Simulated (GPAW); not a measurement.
# Core-hole calculation of the Si K edge in SiOs (Pm-3m), part 2 of 3

How does the Si K edge of SiOs (Pm-3m) move when the bonds are compressed or stretched?

GPAW 26.7.0; X-ray absorption from dipole matrix elements to empty bands, plane-wave PAW LDA.

So far. Step 2 (The field without a hole): The mesh shows no gap, so the system is treated as a metal and the core electron is put at the Fermi level (neutral cell).

## 4. Spectrum with XCH, Si atom 2

The holes are 5.9 Å apart. In GPAW the data set carries the hole's charge, so charge=0 means a charged cell and charge=-1 a neutral one. The excited electron is kept in the cell, where it fills the lowest empty states and screens the hole. After the field has converged, empty bands are computed with the density fixed and the dipole matrix elements are summed.

The absorber has 8 Os at 2.54 Å and 6 Si at 2.94 Å (cube and octahedron, as in bcc, site symmetry m-3m).

File xas.py:

```python
import numpy as np
from ase import Atoms
from ase.parallel import parprint, paropen
from gpaw import GPAW, PW, FermiDirac, Mixer, MixerDif, setup_paths
from gpaw.test import gen
setup_paths.insert(0, '.')
gen('Si', name='fch1s', xcname='LDA', corehole=(1, 0, 1), write_xml=True)
from gpaw.mpi import world
world.barrier()

atoms = Atoms('Os8Si8',
    cell=[[5.875578, 0, 0],
     [0, 5.875578, 0],
     [0, 0, 5.875578]],
    scaled_positions=[[0, 0, 0],
     [0, 0, 0.5],
     [0, 0.5, 0],
     [0.5, 0, 0],
     [0, 0.5, 0.5],
     [0.5, 0, 0.5],
     [0.5, 0.5, 0],
     [0.5, 0.5, 0.5],
     [0.25, 0.25, 0.25],
     [0.25, 0.25, 0.75],
     [0.25, 0.75, 0.25],
     [0.75, 0.25, 0.25],
     [0.25, 0.75, 0.75],
     [0.75, 0.25, 0.75],
     [0.75, 0.75, 0.25],
     [0.75, 0.75, 0.75]],
    pbc=True)
atoms.calc = calc = GPAW(legacy_gpaw=True, mode=PW(430), xc='LDA', setups={8: 'fch1s'},
    kpts={'size': (4, 4, 4), 'gamma': True}, occupations=FermiDirac(0.1),
    charge=-1, mixer=Mixer(0.1, 5, 50), maxiter=150,
    convergence={'density': 0.0001}, txt='scf.txt')
energy = atoms.get_potential_energy() + calc.get_reference_energy()
ef = calc.get_fermi_level()
out = dict(energy=energy, fermi=ef, forces=atoms.get_forces().tolist())
parprint(f'all-electron energy {energy:.4f} eV, Fermi level {ef:.4f} eV')
ev = np.array([[calc.get_eigenvalues(k, s) for k in range(len(calc.get_ibz_k_points()))] for s in range(calc.get_number_of_spins())])
out['homo'], out['lumo'], out['counts'] = ev[ev < ef].max(), ev[ev > ef].min(), sorted(set((ev < ef).sum((0, 2)).tolist()))
out['filled'] = (ev[:, 0] < ef).sum(1).tolist()

from ase.units import Ha
from gpaw.xas import dipole_matrix_elements
nb = int(calc.get_number_of_electrons() / 2) + 163
top, nb = nb, nb + 8 + nb // 12
nscf = calc.fixed_density(kpts={'size': (5, 5, 5), 'gamma': True}, nbands=nb,
    convergence={'bands': top, 'eigenstates': 1e-5}, maxiter=60, txt='nscf.txt')
cell = atoms.cell.array
ops = [cell.T @ U.T @ np.linalg.inv(cell.T) for U in nscf.wfs.kd.symmetry.op_scc]
E = np.arange(-6, 34, 0.1)
fwhm = np.interp(E, [4, 25], [0.9, 3.5])
Y, X, zero, highest = 0, 0, 1e9, 1e9
for spin in range(nscf.get_number_of_spins()):
    wfs = nscf.wfs
    A = dipole_matrix_elements(wfs.setups[8])
    eps = np.zeros((wfs.kd.nibzkpts, nb))
    d = np.zeros((3, A.shape[1], wfs.kd.nibzkpts, nb), complex)
    for kpt in wfs.kpt_u:
        if kpt.s == spin and 8 in kpt.P_ani:
            eps[kpt.k] = kpt.eps_n * Ha
            d[:, :, kpt.k] = (kpt.weight * wfs.nspins / 2) ** 0.5 * np.inner(A, kpt.P_ani[8])
    world.sum(eps)
    world.sum(d)
    T = np.einsum('amkn,bmkn->abkn', d, d.conj()).real
    T = sum(np.einsum('ai,ijkn,bj->abkn', R, T, R) for R in ops) / len(ops)
    empty = eps > ef
    zero, highest = min(zero, eps[empty].min()), min(highest, eps[:, top - 1].min())
    lines = [(eps, T, empty)] if spin == 0 else lines + [(eps, T, empty)]
for eps, T, empty in lines:
    f = np.einsum('aakn->akn', T).reshape(3, -1)
    x = eps.ravel() - zero
    w = np.interp(x, E, fwhm) / 2.35482
    g = np.exp(-0.5 * ((E[:, None] - x) / w) ** 2) / (w * (2 * np.pi) ** 0.5)
    Y = Y + (f * empty.ravel()) @ g.T
    X = X + (f * ~empty.ravel()) @ g.T
out.update(E=E.round(2).tolist(), xas=Y.tolist(), xes=X.tolist(), zero=zero, valid=highest - zero, nk=len(eps), nb=nb)
for i in range(0, len(E), 10):
    parprint(f'{E[i]:7.2f}', *(f'{v:10.3e}' for v in Y[:, i]))
import json
with paropen('out.json', 'w') as f:
    json.dump(out, f)
```

Run with:

```
$ OMP_NUM_THREADS=1 mpirun -n 2 gpaw python xas.py
```

Numbers of over 12 decimals in the logs are rounded to 6 here.

The log of the run:

```text
Input parameters:
  charge: -1
  convergence: {density: 0.0001}
  kpts: {gamma: True,
         size: (4, 4, 4)}
  maxiter: 150
  mixer: {backend: pulay,
          beta: 0.1,
          method: separate,
          nmaxold: 5,
          weight: 50}
  mode: {ecut: 430.0,
         name: pw}
  occupations: {fixmagmom: False,
                name: fermi-dirac,
                width: 0.1}
  setups: {8: fch1s}

Initialize ...

[... PAW data sets ...]

Reference energy: -3810273.325591  # eV

Spin-paired calculation

[... convergence settings ...]
Symmetries present (total): 6
  [... symmetry matrices ...]

64 k-points: 4 x 4 x 4 Monkhorst-Pack grid + [1/8,1/8,1/8]
13 k-points in the irreducible part of the Brillouin zone
       k-points in crystal coordinates                weights
   0:     0.00000000    0.00000000    0.00000000          1/64
   1:     0.25000000    0.00000000   -0.25000000          6/64
   2:     0.25000000    0.00000000    0.00000000          6/64
   3:     0.25000000    0.25000000   -0.25000000          6/64
   4:     0.25000000    0.25000000    0.00000000          6/64
   5:     0.25000000    0.25000000    0.25000000          2/64
   6:     0.50000000    0.00000000    0.00000000          3/64
   7:     0.50000000    0.25000000   -0.25000000          6/64
   8:     0.50000000    0.25000000    0.00000000         12/64
   9:     0.50000000    0.25000000    0.25000000          6/64
          ...
  12:     0.50000000    0.50000000    0.50000000          1/64

Wave functions: Plane wave expansion
  Cutoff energy: 430.000 eV
  Number of coefficients (min, max): 4032, 4130
  Pulay-stress correction: 0.000000 eV/Ang^3 (de/decut=0.000000)
  Using FFTW library
  Wavefunction extrapolation:
    Improved wavefunction reuse through dual PAW basis

Occupation numbers: Fermi-Dirac:
  width: 0.1000  # eV

Eigensolver
   Davidson(niter=2)

Densities:
  Coarse grid: 30*30*30 grid
  Fine grid: 60*60*60 grid
  Total Charge: 0.000000

Density mixing:
  Method: separate
  Backend: pulay
  Linear mixing parameter: 0.1
  old densities: 5
  Width of damping distribution: 1.1
  Damping of long wavelength oscillations: 50

[... Hamiltonian set-up ...]
Number of atoms: 16
Number of atomic orbitals: 128
Number of bands in calculation: 91
Number of valence electrons: 145
Bands to converge: occupied

... initialized

Initializing position-dependent things.

Density initialized from atomic densities
Creating initial wave functions:
  91 bands from LCAO basis set

Positions:
   0 Os     0.000000    0.000000    0.000000    ( 0.0000,  0.0000,  0.0000)
   1 Os     0.000000    0.000000    2.937789    ( 0.0000,  0.0000,  0.0000)
   2 Os     0.000000    2.937789    0.000000    ( 0.0000,  0.0000,  0.0000)
   3 Os     2.937789    0.000000    0.000000    ( 0.0000,  0.0000,  0.0000)
   4 Os     0.000000    2.937789    2.937789    ( 0.0000,  0.0000,  0.0000)
   5 Os     2.937789    0.000000    2.937789    ( 0.0000,  0.0000,  0.0000)
   6 Os     2.937789    2.937789    0.000000    ( 0.0000,  0.0000,  0.0000)
[...]
13 Si     4.406683    1.468894    4.406683    ( 0.0000,  0.0000,  0.0000)
  14 Si     4.406683    4.406683    1.468894    ( 0.0000,  0.0000,  0.0000)
  15 Si     4.406683    4.406683    4.406683    ( 0.0000,  0.0000,  0.0000)

Unit cell:
           periodic     x           y           z      points  spacing
  1. axis:    yes    5.875578    0.000000    0.000000    30     0.1959
  2. axis:    yes    0.000000    5.875578    0.000000    30     0.1959
  3. axis:    yes    0.000000    0.000000    5.875578    30     0.1959

  Lengths:   5.875578   5.875578   5.875578
  Angles:   90.000000  90.000000  90.000000

Effective grid spacing dv^(1/3) = 0.1959

iter:   1  -167.289592
iter:   2  -165.540967   -0.57  -1.23
iter:   3  -164.351620   -1.01  -1.30
iter:   4  -164.312120   -2.01  -1.44
iter:   5  -164.653315   -1.49  -1.48
iter:   6  -164.449546   -1.57  -1.92
iter:   7  -164.525175   -1.69  -2.14
iter:   8  -164.316820   -2.63  -2.00
iter:   9  -164.338812   -1.91  -2.28
iter:  10  -164.290847c  -3.01  -2.39
iter:  11  -164.290343c  -3.67  -3.01
iter:  12  -164.290270c  -4.72  -3.20
iter:  13  -164.290128c  -5.09  -3.41
iter:  14  -164.290063c  -5.23  -3.67
iter:  15  -164.290067c  -5.76  -3.88
iter:  16  -164.290066c  -6.38  -3.99
iter:  17  -164.290053c  -6.61  -4.12c
iter:  18  -164.290053c  -7.30  -4.29c
iter:  19  -164.290053c  -7.66c -4.38c

Converged after 19 iterations.

Dipole moment: (0.011380, 0.011380, 0.011380) |e|*Ang

Energy contributions relative to reference atoms: (reference = -3810273.325591)

Kinetic:       +120.815700
Potential:      -97.216618
External:        +0.000000
XC:            -185.100115
Entropy (-ST):   -0.092374
Local:           -2.742833
SIC:             +0.000000
--------------------------
Free energy:   -164.336240
Extrapolated:  -164.290053

Showing only first 2 kpts
 Kpt  Band  Eigenvalues  Occupancy
  0    70     15.49753    0.00001
  0    71     15.49753    0.00001
  0    72     15.49753    0.00001
  0    73     15.62390    0.00000

  1    70     13.41344    1.99965
  1    71     13.43905    1.99955
  1    72     15.03794    0.00101
[...]
Fermi level: 14.27858

No gap
No difference between direct/indirect transitions

Forces in eV/Ang:
  0 Os    0.06018    0.06018    0.06018
  1 Os    0.06018    0.06018   -0.06019
  2 Os    0.06018   -0.06019    0.06018
  3 Os   -0.06019    0.06018    0.06018
  4 Os    0.06019   -0.06018   -0.06018
  5 Os   -0.06018    0.06019   -0.06018
  6 Os   -0.06018   -0.06018    0.06019
[...]
13 Si    0.00000    0.00000    0.00000
 14 Si    0.00000    0.00000    0.00000
 15 Si    0.00000    0.00000    0.00000
Scalar-relativistic atomic LDA calculation for Si (Silicon, Z=14)
Core hole in 1s state (1s occupation: 1.0)
450 radial gridpoints.
|------------------------------------------------|
|------------------------------------------------|
[... the atom generator's iteration count ...]

Energy contributions:
-------------------------
Kinetic:     +220.780583
XC:           -16.024777
Potential:   -425.439960
-------------------------
Total:       -220.684154

state      eigenvalue         ekin         rmax
-----------------------------------------------
1s^1.0 :   -70.908741    95.421565        0.072
2s^2.0 :    -6.456485    14.802915        0.434
2p^6.0 :    -4.992185    14.606350        0.356
3s^2.0 :    -0.832237     2.282916        1.576
3p^2.0 :    -0.531202     1.774628        1.742
-----------------------------------------------
(units: Bohr and Hartree)

Generating PAW setup
Kinetic energy of the core from tauc = 213.098295270902
Cutoffs:
rc(s)=2.000
rc(p)=2.000
rc(d)=2.000
rc(vbar)=1.800
rc(comp)=2.000
rc(nct)=2.000

Kinetic energy of the core states: 212.665494
Charge: 1.0
Core electrons: 9.0
Valence electrons: 4.0
Pseudo-core charge: 0.076274
Shape function alpha=2.500
Pseudo-electron charge 4.459138
state    eigenvalue         norm
--------------------------------
3s(2) :    -0.832237     1.189334
*s    :     0.167763
3p(2) :    -0.531202     1.002098
*p    :     0.468798
*d    :     0.000000
--------------------------------

Diagonalizing with gridspacing h=0.050

state   all-electron     PAW
-------------------------------
3s:      -0.832237    -0.832487
3p:      -0.531202    -0.531501
*d:                   -0.147046
*f:                   -0.019078
-------------------------------
all-electron energy -3810437.6156 eV, Fermi level 14.2786 eV
[...]
31.00  4.492e-06  4.492e-06  4.492e-06
  32.00  4.361e-06  4.361e-06  4.361e-06
  33.00  4.345e-06  4.345e-06  4.345e-06
```

Run time: 6.3 min. Hardware: 2 MPI ranks of Arm Neoverse V2, shared host; peak memory 0.61 GiB.

The Si K spectrum, Si atom 2, excited-electron core hole (neutral cell) (energy from the lowest empty level; intensity scaled to a mean of 1 over the first 20 eV):

```csv
E (eV),intensity
-2.0,0.00
-1.0,0.00
0.0,0.40
1.0,1.63
2.0,1.37
3.0,1.26
4.0,1.91
5.0,1.96
6.0,1.72
7.0,1.13
8.0,0.60
9.0,0.85
10.0,1.02
11.0,0.94
12.0,0.94
13.0,0.86
14.0,0.76
15.0,0.71
16.0,0.62
17.0,0.54
18.0,0.43
19.0,0.31
20.0,0.25
21.0,0.31
22.0,0.48
23.0,0.73
24.0,0.94
25.0,1.05
26.0,1.05
27.0,0.98
28.0,0.92
29.0,0.88
30.0,0.83
31.0,0.78
32.0,0.76
```

Main maxima below 24 eV (height): 1.2 eV (1.74), 2.5 eV (1.47), 5.0 eV (1.96) and 10.1 eV (1.02). A K edge sees empty p states on the absorber.

The total-energy difference is 1844.36 eV. One term is added: -14.86 eV, since the hole is spin-paired here and a spin-polarised one costs that much less in the free atom (computed apart). The photon energy is then 1829.50 eV. The tabulated edge of the element is 1839 eV. The functional leaves an error in such absolute values: in the free atom LDA prices this hole 7.8 eV below PBE (computed apart), and PBE is itself good to a few eV.

## 5. Supercell without a hole, the energy reference

The cell and mesh change for the next run, so it gets a reference energy of its own.

The cell differs from the one that the last finished run ended in (a 5.876 → 5.694 Å, b 5.876 → 5.694 Å, c 5.876 → 5.694 Å).

File scf.py:

```python
import numpy as np
from ase import Atoms
from ase.parallel import parprint, paropen
from gpaw import GPAW, PW, FermiDirac, Mixer, MixerDif, setup_paths
from gpaw.test import gen
setup_paths.insert(0, '.')
gen('Si', name='nch1s', xcname='LDA', corehole=(1, 0, 0), write_xml=True)
from gpaw.mpi import world
world.barrier()

atoms = Atoms('Os8Si8',
    cell=[[5.69374125, 0, 0],
     [0, 5.69374125, 0],
     [0, 0, 5.69374125]],
    scaled_positions=[[0, 0, 0],
     [0, 0, 0.5],
     [0, 0.5, 0],
     [0.5, 0, 0],
     [0, 0.5, 0.5],
     [0.5, 0, 0.5],
     [0.5, 0.5, 0],
     [0.5, 0.5, 0.5],
     [0.25, 0.25, 0.25],
     [0.25, 0.25, 0.75],
     [0.25, 0.75, 0.25],
     [0.75, 0.25, 0.25],
     [0.25, 0.75, 0.75],
     [0.75, 0.25, 0.75],
     [0.75, 0.75, 0.25],
     [0.75, 0.75, 0.75]],
    pbc=True)
atoms.calc = calc = GPAW(legacy_gpaw=True, mode=PW(430), xc='LDA', setups={8: 'nch1s'},
    kpts={'size': (5, 5, 5), 'gamma': True}, occupations=FermiDirac(0.1),
    charge=0, mixer=Mixer(0.1, 5, 50), maxiter=150,
    convergence={'density': 0.0001}, txt='scf.txt')
energy = atoms.get_potential_energy() + calc.get_reference_energy()
ef = calc.get_fermi_level()
out = dict(energy=energy, fermi=ef, forces=atoms.get_forces().tolist())
parprint(f'all-electron energy {energy:.4f} eV, Fermi level {ef:.4f} eV')
ev = np.array([[calc.get_eigenvalues(k, s) for k in range(len(calc.get_ibz_k_points()))] for s in range(calc.get_number_of_spins())])
out['homo'], out['lumo'], out['counts'] = ev[ev < ef].max(), ev[ev > ef].min(), sorted(set((ev < ef).sum((0, 2)).tolist()))
out['filled'] = (ev[:, 0] < ef).sum(1).tolist()
import json
with paropen('out.json', 'w') as f:
    json.dump(out, f)
```

Run with:

```
$ OMP_NUM_THREADS=1 mpirun -n 2 gpaw python scf.py
```

The log of the run:

```text
Input parameters:
  convergence: {density: 0.0001}
  kpts: {gamma: True,
         size: (5, 5, 5)}
  maxiter: 150
  mixer: {backend: pulay,
          beta: 0.1,
          method: separate,
          nmaxold: 5,
          weight: 50}
  mode: {ecut: 430.0,
         name: pw}
  occupations: {fixmagmom: False,
                name: fermi-dirac,
                width: 0.1}
  setups: {8: nch1s}

Initialize ...

[...]
3s(2) :    -0.399754     1.114161
*s    :     0.600246
3p(2) :    -0.152955     1.005401
*p    :     0.847045
*d    :     0.000000
--------------------------------

Diagonalizing with gridspacing h=0.050

state   all-electron     PAW
-------------------------------
3s:      -0.399754    -0.399911
3p:      -0.152955    -0.153089
*d:                    0.032715
*f:                    0.069217
-------------------------------
all-electron energy -3812280.8711 eV, Fermi level 15.8020 eV
[key lines of the parts left out:]
Converged after 21 iterations.
Dipole moment: (-0.000000, -0.000000, -0.000000) |e|*Ang
Free energy:   -153.986888
Fermi level: 15.80204
```

It took 2 min on 2 MPI ranks; peak memory 0.34 GiB.

Reference energy: -3812280.871 eV with the cores included.

## 6. Spectrum with XCH, Si atom 2

Shorter bonds are expected to push antibonding states and scattering resonances up, and longer ones down; the cell is scaled to test that.

Changed against the first core-hole run: volume scale from 1 to 0.91; the field's mesh follows (4×4×4 to 5×5×5).

Edit xas.py of step 4 so:

```diff
@@ -11,5 +11,5 @@
 atoms = Atoms('Os8Si8',
-    cell=[[5.875578, 0, 0],
-     [0, 5.875578, 0],
-     [0, 0, 5.875578]],
+    cell=[[5.69374125, 0, 0],
+     [0, 5.69374125, 0],
+     [0, 0, 5.69374125]],
     scaled_positions=[[0, 0, 0],
@@ -32,3 +32,3 @@
 atoms.calc = calc = GPAW(legacy_gpaw=True, mode=PW(430), xc='LDA', setups={8: 'fch1s'},
-    kpts={'size': (4, 4, 4), 'gamma': True}, occupations=FermiDirac(0.1),
+    kpts={'size': (5, 5, 5), 'gamma': True}, occupations=FermiDirac(0.1),
     charge=-1, mixer=Mixer(0.1, 5, 50), maxiter=150,
@@ -45,5 +45,5 @@
 from gpaw.xas import dipole_matrix_elements
-nb = int(calc.get_number_of_electrons() / 2) + 163
+nb = int(calc.get_number_of_electrons() / 2) + 153
 top, nb = nb, nb + 8 + nb // 12
-nscf = calc.fixed_density(kpts={'size': (5, 5, 5), 'gamma': True}, nbands=nb,
+nscf = calc.fixed_density(kpts={'size': (6, 6, 6), 'gamma': True}, nbands=nb,
     convergence={'bands': top, 'eigenstates': 1e-5}, maxiter=60, txt='nscf.txt')
```

Run with:

```
$ OMP_NUM_THREADS=1 mpirun -n 2 gpaw python xas.py
```

The log of the run:

```text
Input parameters:
  charge: -1
  convergence: {density: 0.0001}
  kpts: {gamma: True,
         size: (5, 5, 5)}
  maxiter: 150
  mixer: {backend: pulay,
          beta: 0.1,
          method: separate,
          nmaxold: 5,
          weight: 50}
  mode: {ecut: 430.0,
         name: pw}
  occupations: {fixmagmom: False,
                name: fermi-dirac,
                width: 0.1}
  setups: {8: fch1s}

Initialize ...

[...]
*p    :     0.468798
*d    :     0.000000
--------------------------------

Diagonalizing with gridspacing h=0.050

state   all-electron     PAW
-------------------------------
3s:      -0.832237    -0.832487
3p:      -0.531202    -0.531501
*d:                   -0.147046
*f:                   -0.019078
-------------------------------
all-electron energy -3810436.3928 eV, Fermi level 16.3403 eV
[...]
32.00  4.973e-06  4.973e-06  4.973e-06
  33.00  4.725e-06  4.725e-06  4.725e-06
[key lines of the parts left out:]
Converged after 20 iterations.
Dipole moment: (0.010863, 0.010863, 0.010863) |e|*Ang
Free energy:   -163.111573
Fermi level: 16.34027
```

Wall time 8.5 min (2 MPI ranks); peak memory 0.73 GiB; 17 min of CPU time.

```csv
E (eV),first run,this run
-2.0,0.00,0.00
-1.0,0.00,0.00
0.0,0.40,0.37
1.0,1.63,1.64
2.0,1.37,1.32
3.0,1.26,1.29
4.0,1.91,1.53
5.0,1.96,1.81
6.0,1.72,1.60
7.0,1.13,1.37
8.0,0.60,0.81
9.0,0.85,0.76
10.0,1.02,1.00
11.0,0.94,0.97
12.0,0.94,0.92
13.0,0.86,0.91
14.0,0.76,0.81
15.0,0.71,0.69
16.0,0.62,0.64
17.0,0.54,0.60
18.0,0.43,0.50
19.0,0.31,0.39
20.0,0.25,0.29
21.0,0.31,0.23
22.0,0.48,0.27
23.0,0.73,0.42
24.0,0.94,0.66
25.0,1.05,0.91
26.0,1.05,1.06
27.0,0.98,1.06
28.0,0.92,0.97
29.0,0.88,0.89
30.0,0.83,0.88
31.0,0.78,0.89
32.0,0.76,0.86
```

This run also has another mesh (6×6×6 against 5×5×5), so the 14 % r.m.s. difference can't be laid on the changed setting alone. The highest intensity below 16 eV goes from 5.0 eV (1.96) to 4.7 eV (1.85).

The photon energy of the zero moves by +0.12 eV.

## 7. Supercell without a hole, the energy reference

The cell and mesh change for the next run, so it gets a reference energy of its own.

The cell differs from the one that the last finished run ended in (a 5.694 → 5.934 Å, b 5.694 → 5.934 Å, c 5.694 → 5.934 Å).

Edit scf.py of step 5 so:

```diff
@@ -11,5 +11,5 @@
 atoms = Atoms('Os8Si8',
-    cell=[[5.69374125, 0, 0],
-     [0, 5.69374125, 0],
-     [0, 0, 5.69374125]],
+    cell=[[5.93375582, 0, 0],
+     [0, 5.93375582, 0],
+     [0, 0, 5.93375582]],
     scaled_positions=[[0, 0, 0],
@@ -32,3 +32,3 @@
 atoms.calc = calc = GPAW(legacy_gpaw=True, mode=PW(430), xc='LDA', setups={8: 'nch1s'},
-    kpts={'size': (5, 5, 5), 'gamma': True}, occupations=FermiDirac(0.1),
+    kpts={'size': (4, 4, 4), 'gamma': True}, occupations=FermiDirac(0.1),
     charge=0, mixer=Mixer(0.1, 5, 50), maxiter=150,
```

Run with:

```
$ OMP_NUM_THREADS=1 mpirun -n 2 gpaw python scf.py
```

The log of the run:

```text
Input parameters:
  convergence: {density: 0.0001}
  kpts: {gamma: True,
         size: (4, 4, 4)}
  maxiter: 150
  mixer: {backend: pulay,
          beta: 0.1,
          method: separate,
          nmaxold: 5,
          weight: 50}
  mode: {ecut: 430.0,
         name: pw}
  occupations: {fixmagmom: False,
                name: fermi-dirac,
                width: 0.1}
  setups: {8: nch1s}

Initialize ...

[...]
3s(2) :    -0.399754     1.114161
*s    :     0.600246
3p(2) :    -0.152955     1.005401
*p    :     0.847045
*d    :     0.000000
--------------------------------

Diagonalizing with gridspacing h=0.050

state   all-electron     PAW
-------------------------------
3s:      -0.399754    -0.399911
3p:      -0.152955    -0.153089
*d:                    0.032715
*f:                    0.069217
-------------------------------
all-electron energy -3812281.5642 eV, Fermi level 13.5811 eV
[key lines of the parts left out:]
Converged after 25 iterations.
Dipole moment: (-0.000046, -0.000046, -0.000046) |e|*Ang
Free energy:   -154.697762
Fermi level: 13.58108
```

It took 1.9 min on 2 MPI ranks; peak memory 0.33 GiB.

Reference energy: -3812281.564 eV with the cores included.

(Continued in part 3 of 3.)

[Banner, clock and machine lines of the logs are left out without a mark of their own.]

[Logs are printed without paths, hosts, clocks, repeated set-up lines and the standing remarks that a program may print on its own settings, such as how far it seeks lower states.]

[Hosts, paths, dates, database ids (printed as entryN), source tags and the programs' standing remarks are cut or masked in the printed files.]

[Lists of maxima count a maximum above −3 eV only where it reaches 4 % of the highest in the window and stands out from its surroundings by 2 % of it (1.5 % where it reaches 55 %); shoulders and weaker maxima are passed over, and of the rest the first, up to two pre-edge ones and the few strongest are named.]
